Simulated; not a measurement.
**Be_Al (+1) in a 54-atom cell of AlN (F-43m)**

Aim: the structure, spin and electronic states of Be_Al in AlN (F-43m) with charge +1. The model is a cell of 54 host atoms with 1 Al taken out and 1 Be put in.

Program: an electronic-structure code. Level of theory: plane-wave PAW DFT, r2SCAN; relaxation and single points of a defect supercell at fixed charge in a uniform background. Results are calculated unless marked as measured.

## (1) The structure

The cell holds 54 atoms: 26 Al, 27 N and 1 Be. Cell: a = 9.269 Å, b = 9.269 Å, c = 9.269 Å, α = 60.0°, β = 60.0°, γ = 60.0°. It derives from AlN (space group F-43m). Nearest the centre at fractional (0.333, 0.667, 0.667): Be35 at 0.00 Å, N34 at 1.89 Å, N30 at 1.89 Å, N18 at 1.89 Å, N36 at 1.89 Å, Al23 at 3.09 Å, Al31 at 3.09 Å, Al5 at 3.09 Å. The cell carries charge +1.

Structure file:

```xyz
54
Lattice="0.0000 6.5542 6.5542 6.5542 0.0000 6.5542 6.5542 6.5542 0.0000" Properties=species:S:1:pos:R:3 pbc="T T T"
Al    0.0000    0.0000    0.0000
N     1.0924    1.0924    1.0924
Al    2.1847    2.1847    0.0000
N     3.2771    3.2771    1.0924
Al    4.3695    4.3695    0.0000
N     5.4618    5.4618    1.0924
Al    2.1847    0.0000    2.1847
N     3.2771    1.0924    3.2771
Al    4.3695    2.1847    2.1847
N     5.4618    3.2771    3.2771
Al    6.5542    4.3695    2.1847
N     7.6466    5.4618    3.2771
Al    4.3695    0.0000    4.3695
N     5.4618    1.0924    5.4618
Al    6.5542    2.1847    4.3695
N     7.6466    3.2771    5.4618
Al    8.7389    4.3695    4.3695
N     9.8313    5.4618    5.4618
Al    0.0000    2.1847    2.1847
N     1.0924    3.2771    3.2771
Al    2.1847    4.3695    2.1847
N     3.2771    5.4618    3.2771
Al    4.3695    6.5542    2.1847
N     5.4618    7.6466    3.2771
Al    2.1847    2.1847    4.3695
N     3.2771    3.2771    5.4618
Al    4.3695    4.3695    4.3695
N     5.4618    5.4618    5.4618
Al    6.5542    6.5542    4.3695
N     7.6466    7.6466    5.4618
Al    4.3695    2.1847    6.5542
N     5.4618    3.2771    7.6466
Al    6.5542    4.3695    6.5542
N     7.6466    5.4618    7.6466
Be    8.7389    6.5542    6.5542
N     9.8313    7.6466    7.6466
Al    0.0000    4.3695    4.3695
N     1.0924    5.4618    5.4618
Al    2.1847    6.5542    4.3695
N     3.2771    7.6466    5.4618
Al    4.3695    8.7389    4.3695
N     5.4618    9.8313    5.4618
Al    2.1847    4.3695    6.5542
N     3.2771    5.4618    7.6466
Al    4.3695    6.5542    6.5542
N     5.4618    7.6466    7.6466
Al    6.5542    8.7389    6.5542
N     7.6466    9.8313    7.6466
Al    4.3695    4.3695    8.7389
N     5.4618    5.4618    9.8313
Al    6.5542    6.5542    8.7389
N     7.6466    7.6466    9.8313
Al    8.7389    8.7389    8.7389
N     9.8313    9.8313    9.8313
```

Known beforehand: the electronic dielectric constant, 4.64, and the static one, 8.51, computed on the host (DFPT, PBEsol, on the r2SCAN cell), and a cell off the functional's own equilibrium shifts the ionic part.

The cell's shortest repeat is 9.3 Å.

Spin is on, and the cell's moment is fixed at 2 μB.

## (2) Geometry, r2SCAN

Random displacements of about 0.05 Å break the site symmetry at the start, so that the relaxation can reach a distorted minimum if there is one. Forces are taken at one point at (¼, ¼, ¼). The cell holds 1 electron fewer than the neutral one, with a uniform background that keeps it neutral on the whole. The moment is locked at 2 μB to get this spin state; other moments, where tried, are runs of their own.

qp1_M2.relax/input.yaml

```yaml
crystal:
  lattice:
    - [0.0, 2.18472995, 2.18472995]
    - [2.18472995, 0.0, 2.18472995]
    - [2.18472995, 2.18472995, 0.0]
  atoms:
    - { symbol: Al, position: [0.0, 0.0, 0.0] }
    - { symbol: "N", position: [0.25, 0.25, 0.25] }
  supercell: [3, 3, 3]
  defects: [{ substitution: { at: 34, symbol: Be } }]
total_charge: 1
basis:
  ecutwfc: 500
  xc_grid: 2
hamiltonian:
  xc: r2scan
  pseudopotentials: { kind: paw, paw: { folder: soft_1 } }
kpoints:
  mp_grid: { grid: [1, 1, 1], shift: [0.25, 0.25, 0.25] }
magnetization:
  spin_polarized: true
  initial_magnetization: 2
  spin_locking: { lock_magnetization: hard }
scf:
  occupations: { method: fixed }
  max_iter: 80
output:
  forces: true
  charged_corrections: { epsilon: 4.64, static_epsilon: 8.51 }
relax:
  f_tol: 0.02
  max_steps: 80
  random_displacement: { amplitude: 0.05, seed: 4182 }
checkpoint:
  write: "../qp1_M2.relax.run"
  compress: false
  write_wavefunctions: true
  write_every: 100000
```

The run is started by

```sh
$ dft run input.yaml --threads 4 --pin off --max-ram 7536MiB --backend cpu --events-out ev --progress --plain --runs-dir out
```

Numbers of over 12 decimals in the logs are rounded to 6 here.

Log:

```text
[... repeated set-up lines and file paths are left out, and long positions are rounded to six places ...]
Warning: This run holds its total moment fixed (magnetization.spin_locking.lock_magnetization: hard) and mixes its density by anderson or broyden (scf.mixing.algorithm, typed or taken by auto). [...]
Engine: dft, aarch64-unknown-linux-gnu
Pseudopotentials: kind: paw
Pseudopotential: Al, paw, valence charge 3, recommended cutoff 500 eV (meta_gga), soft_1/Al.paw
Pseudopotential: N, paw, valence charge 5, recommended cutoff 500 eV (meta_gga), soft_1/N.paw
Pseudopotential: Be, paw, valence charge 2, recommended cutoff 500 eV (meta_gga), soft_1/Be.paw
Functional definition: r2SCAN
  parameter k0 = 0.174
  parameter k1 = 0.065
  parameter a1 = 4.9479
  exchange = r2scan_x(k0 = k0, k1 = k1, a1 = a1)
  correlation = r2scan_c
Crystal: 54 atoms, lattice volume = 563.102 Å³
Basis set: ecut = 500 eV, 14331 PW (Γ), exchange–correlation on 144×144×144 points (8 copies of the dense FFT grid, shifted against one another)
Bands: 162, of which v1, the nominal top of the filled ones, is band 107 counted from 1 (106 counted from 0)
Symmetry: 1 space group operations
k-points: 1
Non-local potential: Al, projectors of the file, l = 0: 2, l = 1: 2, l = 2: 1
Non-local potential: N, projectors of the file, l = 0: 2, l = 1: 2, l = 2: 1
Non-local potential: Be, projectors of the file, l = 0: 2, l = 1: 2, l = 2: 1
PAW form: soft (Blöchl's): semilocal exchange-correlation on the pseudo side does not see the compensation charge
PAW frozen core: Al, regenerated for the run's functional (the file was generated under x = pbe(κ = 0.804, μ = 0.219515), c = pbe(β = 0.066725))
PAW frozen core: N, regenerated for the run's functional (the file was generated under x = pbe(κ = 0.804, μ = 0.219515), c = pbe(β = 0.066725))
PAW frozen core: Be, regenerated for the run's functional (the file was generated under x = pbe(κ = 0.804, μ = 0.219515), c = pbe(β = 0.066725))
PAW one-centre angular grid: Al, 302 points (default); XC on 160 Gauss nodes
PAW one-centre angular grid: N, 302 points (default); XC on 160 Gauss nodes
PAW one-centre angular grid: Be, 302 points (default); XC on 224 Gauss nodes
Initial density: superposition of atomic densities (chi_scale 0.1, normalization cell, long waves kept (reshape's long-wave potential 0.04 eV rms))
Starting moments: Σ|m| = 2 μB on 54 of 54 sites
Initial wavefunctions: pseudopotential atomic-orbital guess
Functional: x = r2scan, c = r2scan; τ floored in thin density (d = 2e-4 eV/Å³)
SCF iter   1: F=—  HF=-24649.569745 eV  |F-HF|=—  |Δ(HF+E_count)|=         —  Δρ=7.00e-2 (↑7.00e-2 ↓6.91e-2)  dr2=1.32e2  dr2_τ=3.71e0  dr2_m=4.47e-1  M=2.000 μB ∫|m|=2.012 μB  β_m=1.20  ethr=3.10e-3  ⟨swp⟩=5.0  Hψ=1048  notcnv=0  defer=100
preconditioner: auto → Resta (q_TF=auto, 2.322 Å⁻¹)  ε∞=3.3  [insulator: Δε(μ)=0.233 eV  Ē_g=15.122 eV  n_scr=112 (ndim 8)  ℏωp=22.9 eV  f_vac=0.000  ε∞_Penn≈3.3]
spin=Collinear: Resta preconditioning applied to the charge; magnetization (m = ρ↑ − ρ↓) channel mixes plain (no charge-response kernel on spin).
SCF iter   2: F=—  HF=-24623.227022 eV  |F-HF|=—  |Δ(HF+E_count)|=    2.63e1  Δρ=3.59e-2 (↑3.59e-2 ↓3.55e-2)  dr2=3.56e1  dr2_τ=2.97e-1  dr2_m=1.46e-2  M=2.000 μB ∫|m|=2.215 μB  β_m=1.20  ethr=3.10e-3  ⟨swp⟩=3.0  Hψ=566  notcnv=0  defer=104  κ⁻¹=1.0e0(r=1)
SCF iter   3: F=—  HF=-24619.305384 eV  |F-HF|=—  |Δ(HF+E_count)|=    3.92e0  Δρ=1.93e-2 (↑1.79e-2 ↓1.93e-2)  dr2=5.25e0  dr2_τ=5.98e-2  dr2_m=8.11e-2  M=2.000 μB ∫|m|=2.349 μB  β_m=1.20  ethr=3.10e-3  ⟨swp⟩=2.0  Hψ=442  notcnv=0  defer=104  κ⁻¹=6.8e-2(r=2)
SCF iter   4: F=—  HF=-24619.736194 eV  |F-HF|=—  |Δ(HF+E_count)|=   4.31e-1  Δρ=1.29e-2 (↑1.28e-2 ↓1.29e-2)  dr2=2.08e0  dr2_τ=3.20e-2  dr2_m=1.83e-2  M=2.000 μB ∫|m|=2.277 μB  β_m=1.20  ethr=2.45e-3  ⟨swp⟩=2.0  Hψ=344  notcnv=0  defer=105  κ⁻¹=2.1e-2(r=3)
SCF iter   5: F=—  HF=-24619.964608 eV  |F-HF|=—  |Δ(HF+E_count)|=   2.28e-1  Δρ=8.43e-3 (↑6.81e-3 ↓8.43e-3)  dr2=9.31e-1  dr2_τ=1.38e-2  dr2_m=3.21e-2  M=2.000 μB ∫|m|=2.281 μB  β_m=1.20  ethr=9.71e-4  ⟨swp⟩=2.0  Hψ=229  notcnv=0  defer=105  κ⁻¹=4.1e-3(r=4)
SCF iter   6: F=—  HF=-24619.977037 eV  |F-HF|=—  |Δ(HF+E_count)|=   1.24e-2  Δρ=4.90e-3 (↑4.52e-3 ↓4.90e-3)  dr2=2.56e-1  dr2_τ=5.74e-3  dr2_m=8.86e-3  M=2.000 μB ∫|m|=2.254 μB  β_m=1.20  ethr=4.35e-4  ⟨swp⟩=2.0  Hψ=278  notcnv=0  defer=106  κ⁻¹=2.4e-3(r=5)
SCF iter   7: F=—  HF=-24620.012598 eV  |F-HF|=—  |Δ(HF+E_count)|=   3.56e-2  Δρ=1.27e-3 (↑8.96e-4 ↓1.27e-3)  dr2=2.03e-2  dr2_τ=3.49e-4  dr2_m=1.18e-3  M=2.000 μB ∫|m|=2.254 μB  β_m=1.20  ethr=1.20e-4  ⟨swp⟩=3.0  Hψ=420  notcnv=0  defer=105  κ⁻¹=2.6e-4(r=6)
SCF iter   8: F=—  HF=-24620.014188 eV  |F-HF|=—  |Δ(HF+E_count)|=   1.59e-3  Δρ=7.92e-4 (↑5.71e-4 ↓7.92e-4)  dr2=8.13e-3  dr2_τ=1.73e-4  dr2_m=4.46e-4  M=2.000 μB ∫|m|=2.258 μB  β_m=1.20  ethr=9.49e-6  ⟨swp⟩=2.5  Hψ=410  notcnv=0  defer=106  κ⁻¹=1.1e-4(r=7)
SCF iter   9: F=—  HF=-24620.014542 eV  |F-HF|=—  |Δ(HF+E_count)|=   3.54e-4  Δρ=4.35e-4 (↑3.88e-4 ↓4.35e-4)  dr2=2.09e-3  dr2_τ=4.00e-5  dr2_m=5.83e-5  M=2.000 μB ∫|m|=2.258 μB  β_m=1.20  ethr=3.80e-6  ⟨swp⟩=2.5  Hψ=433  notcnv=0  defer=106  κ⁻¹=1.4e-5(r=8)
SCF iter  10: F=—  HF=-24620.014876 eV  |F-HF|=—  |Δ(HF+E_count)|=   3.34e-4  Δρ=2.92e-4 (↑2.43e-4 ↓2.92e-4)  dr2=1.03e-3  dr2_τ=1.79e-5  dr2_m=3.46e-5  M=2.000 μB ∫|m|=2.257 μB  β_m=1.20  ethr=9.78e-7  ⟨swp⟩=2.5  Hψ=409  notcnv=0  defer=106  κ⁻¹=1.1e-5(r=8)
SCF iter  11: F=—  HF=-24620.015066 eV  |F-HF|=—  |Δ(HF+E_count)|=   1.90e-4  Δρ=7.59e-5 (↑6.23e-5 ↓7.59e-5)  dr2=9.89e-5  dr2_τ=1.25e-6  dr2_m=2.31e-6  M=2.000 μB ∫|m|=2.257 μB  β_m=1.20  ethr=4.81e-7  ⟨swp⟩=2.5  Hψ=440  notcnv=0  defer=106  κ⁻¹=3.8e-5(r=8)
SCF iter  12: F=—  HF=-24620.015089 eV  |F-HF|=—  |Δ(HF+E_count)|=   2.29e-5  Δρ=4.93e-5 (↑3.00e-5 ↓4.93e-5)  dr2=3.47e-5  dr2_τ=7.81e-7  dr2_m=2.30e-6  M=2.000 μB ∫|m|=2.256 μB  β_m=1.20  ethr=4.62e-8  ⟨swp⟩=2.5  Hψ=395  notcnv=0  defer=106  κ⁻¹=2.0e-5(r=8)
SCF iter  13: F=—  HF=-24620.015089 eV  |F-HF|=—  |Δ(HF+E_count)|=   8.50e-8  Δρ=2.50e-5 (↑2.20e-5 ↓2.50e-5)  dr2=7.12e-6  dr2_τ=1.59e-7  dr2_m=1.87e-7  M=2.000 μB ∫|m|=2.256 μB  β_m=1.20  ethr=4.67e-9  ⟨swp⟩=2.0  Hψ=747  notcnv=0  κ⁻¹=3.5e-6(r=8)
SCF iter  14: F=-24620.015087 eV  HF=-24620.015088 eV  |F-HF|=9.32e-7  |Δ(HF+E_count)|=   1.78e-6  Δρ=1.42e-5 (↑1.41e-5 ↓1.42e-5)  dr2=1.98e-6  dr2_τ=6.20e-8  dr2_m=4.38e-8  M=2.000 μB ∫|m|=2.256 μB  ethr=3.33e-9  ⟨swp⟩=3.0  Hψ=679  notcnv=0
SCF 1 converged in 14 iterations: F = -24620.015087 eV  dr2 = 1.98e-6
[...]
SCF iter   1: F=—  HF=-24621.719568 eV  |F-HF|=—  |Δ(HF+E_count)|=         —  Δρ=2.22e-4 (↑6.11e-5 ↓2.22e-4)  dr2=5.24e-4  dr2_τ=5.58e-5  dr2_m=5.54e-5  M=2.000 μB ∫|m|=2.273 μB  β_m=1.20  ethr=5.58e-7  ⟨swp⟩=4.0  Hψ=639  notcnv=0  defer=106
SCF iter   2: F=—  HF=-24621.719530 eV  |F-HF|=—  |Δ(HF+E_count)|=   3.86e-5  Δρ=7.32e-5 (↑7.32e-5 ↓6.67e-5)  dr2=1.47e-4  dr2_τ=1.07e-6  dr2_m=6.47e-7  M=2.000 μB ∫|m|=2.273 μB  β_m=1.20  ethr=2.45e-7  ⟨swp⟩=2.0  Hψ=426  notcnv=0  defer=100  κ⁻¹=1.0e0(r=1)
SCF iter   3: F=—  HF=-24621.719521 eV  |F-HF|=—  |Δ(HF+E_count)|=   8.39e-6  Δρ=6.31e-5 (↑3.93e-5 ↓6.31e-5)  dr2=3.97e-5  dr2_τ=1.24e-6  dr2_m=5.61e-6  M=2.000 μB ∫|m|=2.273 μB  β_m=1.20  ethr=6.86e-8  ⟨swp⟩=2.0  Hψ=318  notcnv=0  defer=100  κ⁻¹=1.4e-1(r=2)
SCF iter   4: F=—  HF=-24621.719291 eV  |F-HF|=—  |Δ(HF+E_count)|=   2.30e-4  Δρ=2.47e-5 (↑2.41e-5 ↓2.47e-5)  dr2=1.14e-5  dr2_τ=6.09e-8  dr2_m=8.06e-8  M=2.000 μB ∫|m|=2.273 μB  β_m=1.20  ethr=1.85e-8  ⟨swp⟩=2.0  Hψ=408  notcnv=0  defer=100  κ⁻¹=9.4e-3(r=3)
SCF iter   5: F=—  HF=-24621.719290 eV  |F-HF|=—  |Δ(HF+E_count)|=   1.20e-6  Δρ=1.69e-5 (↑9.48e-6 ↓1.69e-5)  dr2=3.31e-6  dr2_τ=4.75e-8  dr2_m=2.78e-7  M=2.000 μB ∫|m|=2.273 μB  β_m=1.20  ethr=5.35e-9  ⟨swp⟩=2.5  Hψ=406  notcnv=0  defer=100  κ⁻¹=2.2e-3(r=4)
SCF iter   6: F=—  HF=-24621.719290 eV  |F-HF|=—  |Δ(HF+E_count)|=   1.39e-7  Δρ=3.89e-6 (↑3.87e-6 ↓3.89e-6)  dr2=2.10e-7  dr2_τ=2.58e-9  dr2_m=3.86e-9  M=2.000 μB ∫|m|=2.273 μB  β_m=1.20  ethr=1.55e-9  ⟨swp⟩=2.0  Hψ=391  notcnv=0  defer=100  κ⁻¹=3.0e-4(r=5)
SCF iter   7: F=-24621.719290 eV  HF=-24621.719290 eV  |F-HF|=9.83e-9  |Δ(HF+E_count)|=   3.44e-8  Δρ=2.35e-6 (↑2.19e-6 ↓2.35e-6)  dr2=6.93e-8  dr2_τ=7.46e-10  dr2_m=1.73e-9  M=2.000 μB ∫|m|=2.273 μB  ethr=4.67e-11  ⟨swp⟩=3.0  Hψ=749  notcnv=0
SCF 9 converged in 7 iterations: F = -24621.719290 eV  dr2 = 6.93e-8
relax step   9: F+E_penalty+E_count = -24621.71928995 eV  Δ(F+E_penalty+E_count) = -1.785e-4 eV  max|allowed force component| = 1.052e-2 eV/Å  Δτ_max = 0.0021 Å  (7 SCF iters, accepted)
NSCF: frozen V_eff on 1 k-points
the band table was solved once a step of the walk had ended and its energy, with any forces and stress, was formed, with the checks that follow a solve (1871 applications of the Hamiltonian). They found nothing against the state; [...]
iter 1 solved again at ethr=3.24e-11 eV; its pass at ethr=3.10e-3 eV (dr2=6.92e-8 eV) is discarded
SCF iter   1: F=—  HF=-24621.719290 eV  |F-HF|=—  |Δ(HF+E_count)|=         —  Δρ=2.35e-6 (↑2.19e-6 ↓2.35e-6)  dr2=6.93e-8  dr2_τ=7.46e-10  dr2_m=1.73e-9  M=2.000 μB ∫|m|=2.273 μB  β_m=1.20  ethr=3.24e-11  ⟨swp⟩=1.0  Hψ=906  notcnv=0
SCF iter   2: F=-24621.719290 eV  HF=-24621.719290 eV  |F-HF|=8.37e-9  |Δ(HF+E_count)|=   9.38e-9  Δρ=1.65e-6 (↑1.60e-6 ↓1.65e-6)  dr2=3.74e-8  dr2_τ=3.17e-10  dr2_m=5.70e-11  M=2.000 μB ∫|m|=2.273 μB  ethr=3.24e-11  ⟨swp⟩=2.0  Hψ=546  notcnv=0
SCF 10 converged in 2 iterations: F = -24621.719290 eV  dr2 = 3.74e-8
NSCF: frozen V_eff on 1 k-points
the band table was solved once a step of the walk had ended and its energy, with any forces and stress, was formed, with the checks that follow a solve (1284 applications of the Hamiltonian). They found nothing against the state; [...]
SCF converged after 2 iterations
Stability not checked: this state was not tested for a lower state beside it, because the mixer in use, unlike msr1, does not test its closes by its own steps (another_mixer; see scf.mixing.algorithm and scf.lower_state_search)
Magnetization: 2.0000 μB (108.0000 up, 106.0000 down)
Absolute magnetization: 2.2791 μB (∫|ρ↑−ρ↓|, with the PAW one-centre terms)
Spin contamination: 0.0091 ħ² per cell (⟨S²⟩ above its minimum at these occupations)
Per-site moments (μB) at R_I (Å): [(-2.393914629147863e-5, 0.779163), (0.011403, 0.778167), (0.000113518, 0.778167), [... 51 left out ...]
Free energy (F): -24621.719290 eV
Harris-Foulkes:  -24621.719290 eV  (|F-HF|=8.37e-9)
Internal energy: -24621.719290 eV  (E = F + TS)
E sigma→0 (E₀):  -24621.719290 eV
Fermi energy:    6.499288 (↑ 6.499288, ↓ 6.483308) eV
--- Per-component energies (eV) ---
  E_band       = 273.544533
  E_kinetic    = 4233.065654
  E_local      = -5703.289868  (includes V_loc(G=0)·N_el)
  E_nonlocal   = 1169.806237
  E_hartree    = 2107.939969
  E_xc         = -2567.660995
  E_vxc        = -3150.091564  (∫ρ·V_xc dr)
  E_paw        = -15918.082405  (= ΣΔE_a)
  E_vpaw       = -660.245285  (= ΣTr[D̂ρ^β])
  E_aug_tail   = -0.000179  (compensation charges beyond the density's cutoff)
  E_vtau       = 168.419530  (kinetic-family band-sum trace: ∫τ·v_τ [+ j·A + Jᵃ·Aᵃ] dr)
  E_ewald      = -7941.124616
  E_core_change = -2.373087  (= ΣΔE_core)
  E_smearing   = -0.000000  (= −TS)
  E_closure    = -0.000000  (closes the sum)
  E_deformation_potential = 17.000260  (in the stress; not in F)
  Σ components = -24621.719290   (vs F -24621.719290, Δ=0.00e0)
--- Forces (eV/Å), atoms counted from 1 ---
  atom   1  Al     0.00055281    -0.00055808     0.00248964
  atom   2  N     -0.00028215     0.00051590    -0.00263957
  [... 2 atoms left out ...]
  atom   5  Al    -0.00289579     0.00643228    -0.00428973
  [... 7 atoms left out ...]
  atom  13  Al     0.00274996     0.00274125    -0.00225761
  [... 4 atoms left out ...]
  atom  18  N      0.00333684    -0.00184617     0.00219223
  [... 4 atoms left out ...]
  atom  23  Al    -0.00118938     0.00009403     0.00038897
  [... 6 atoms left out ...]
  atom  30  N      0.00879637    -0.00266178     0.00476336
  atom  31  Al     0.00281313     0.00067621    -0.00107396
  [... 2 atoms left out ...]
  atom  34  N      0.00169821     0.00019631     0.00078230
  atom  35  Be    -0.01033902    -0.00164054    -0.00215369
  atom  36  N      0.00215852    -0.00079803    -0.00302773
  [... 16 atoms left out ...]
  atom  53  Al    -0.00256209     0.00172650     0.00147933
  [... 1 atom left out ...]
  max |Σ_I F_I| component: 9.76e-3 eV/Å
--- Charged-cell corrections in eV (Makov–Payne, q = +1.000 e, ε = 8.510) ---
  F (periodic)     = -24621.719290  (uncorrected; the corrections below are reported, never added to it)
  E_corr1          = +0.295917  (monopole, q²α_M/2εL)
  F Makov-Payne    = -24621.423373  (F + E_corr1; no measured alignment; for a localised charge, not one spread in a band: unchecked)
  no potential alignment in this run, which stands beside a crystal: run the host's input off dft write-host-input, and read the two finished runs by dft place-levels (neither reads a slab, a wire or a sheet, whose cell leaves a vacuum)
--- Band table (eV) ---
  k-point 0 ↑: bands = ["-9.1063", "-8.4071", "-8.0999", "-7.9448", [... 154 left out ...] "17.7942", "17.9218", "18.4096", "18.5811"]
  k-point 0 ↓: bands = ["-9.0026", "-8.2704", "-7.8779", "-7.8756", [... 154 left out ...] "17.8336", "18.0020", "18.4552", "18.5938"]
--- Relaxed structure (9 steps of the walk, 8 accepted, 0 SCFs on fresh bases) ---
  F+E_penalty+E_count = -24621.71928995 eV   max|allowed force component| = 1.052e-2 eV/Å
  atoms:
    - { symbol: Al, position: [0.000457, -0.000565, 0.000569] }
    - { symbol: N, position: [0.084331, 0.082864, 0.083229] }
    [... 2 atoms left out ...]
    - { symbol: Al, position: [0.004543, -0.002655, 0.665102] }
    [... 7 atoms left out ...]
    - { symbol: Al, position: [0.003518, 0.665040, -0.000963] }
    [... 4 atoms left out ...]
    - { symbol: N, position: [0.093365, 0.745435, 0.748389] }
    [... 4 atoms left out ...]
    - { symbol: Al, position: [0.334169, -0.002054, 0.665264] }
    [... 6 atoms left out ...]
    - { symbol: N, position: [0.413021, 0.425703, 0.748439] }
    - { symbol: Al, position: [0.333346, 0.665787, -0.000907] }
    [... 2 atoms left out ...]
    - { symbol: N, position: [0.428383, 0.760831, 0.382891] }
    - { symbol: Be, position: [0.319719, 0.652287, 0.712989] }
    - { symbol: N, position: [0.412212, 0.744636, 0.748518] }
    [... 16 atoms left out ...]
    - { symbol: Al, position: [0.665470, 0.666646, 0.665280] }
    [... 1 atom left out ...]
```

The job ended after 2.9 min (4 threads of Arm Neoverse V1, shared host; peak memory 1.8 GiB).

The steps of the relaxation:

```tsv
step	energy less that of the first step (eV)	largest force component (eV/Å)
1	0.0000	1.7114
2	-1.0264	1.1104
3	-1.5429	0.6073
4	-1.6531	0.4399
5	-1.6753	0.2935
6	-1.6996	0.1013
7	-1.6939	0.3336
8	-1.7040	0.0254
9	-1.7042	0.0105
```

Relaxation step 7 was tried and not accepted.

The atoms that moved most (Å, from the sites as typed, ahead of the random displacement, the mean shift of all atoms taken out):

```tsv
atom	dx	dy	dz	length
Be35	0.214	0.214	-0.187	0.356
N34	-0.145	-0.145	0.144	0.251
N36	-0.040	-0.040	-0.068	0.088
N18	-0.036	0.054	0.032	0.072
N30	0.054	-0.035	0.031	0.072
Al33	-0.038	-0.038	-0.029	0.061
Al21	0.034	-0.035	0.032	0.058
Al51	-0.035	0.034	0.032	0.058
```

The largest force component ends at 0.0105 eV/Å, within the tolerance of 0.02 eV/Å. The energy fell by 1.70 eV, counted from the randomly displaced start.

Neighbours of Be35 at the end:

```tsv
atom	distance (Å)
N36	1.695
N18	1.743
N30	1.745
N34	2.498
Al31	2.783
Al13	2.798
Al25	2.799
Al23	3.071
Al53	3.072
Al5	3.081
Al47	3.082
Al17	3.101
Al29	3.101
```

[end of part 1 of 2]

[Logs are printed without paths, hosts, clocks, repeated set-up lines and the standing remarks that a program may print on its own settings, such as how far it seeks lower states.]

[Hosts, paths, dates, database ids (printed as entryN), source tags and the programs' standing remarks are cut or masked in the printed files.]

[A defect's name tells the site on which it was built; relaxed atoms can leave that site.]

[For some hosts the program warned that the k-mesh of the response run may be too coarse for force constants and the static dielectric constant; such warnings are not shown here.]
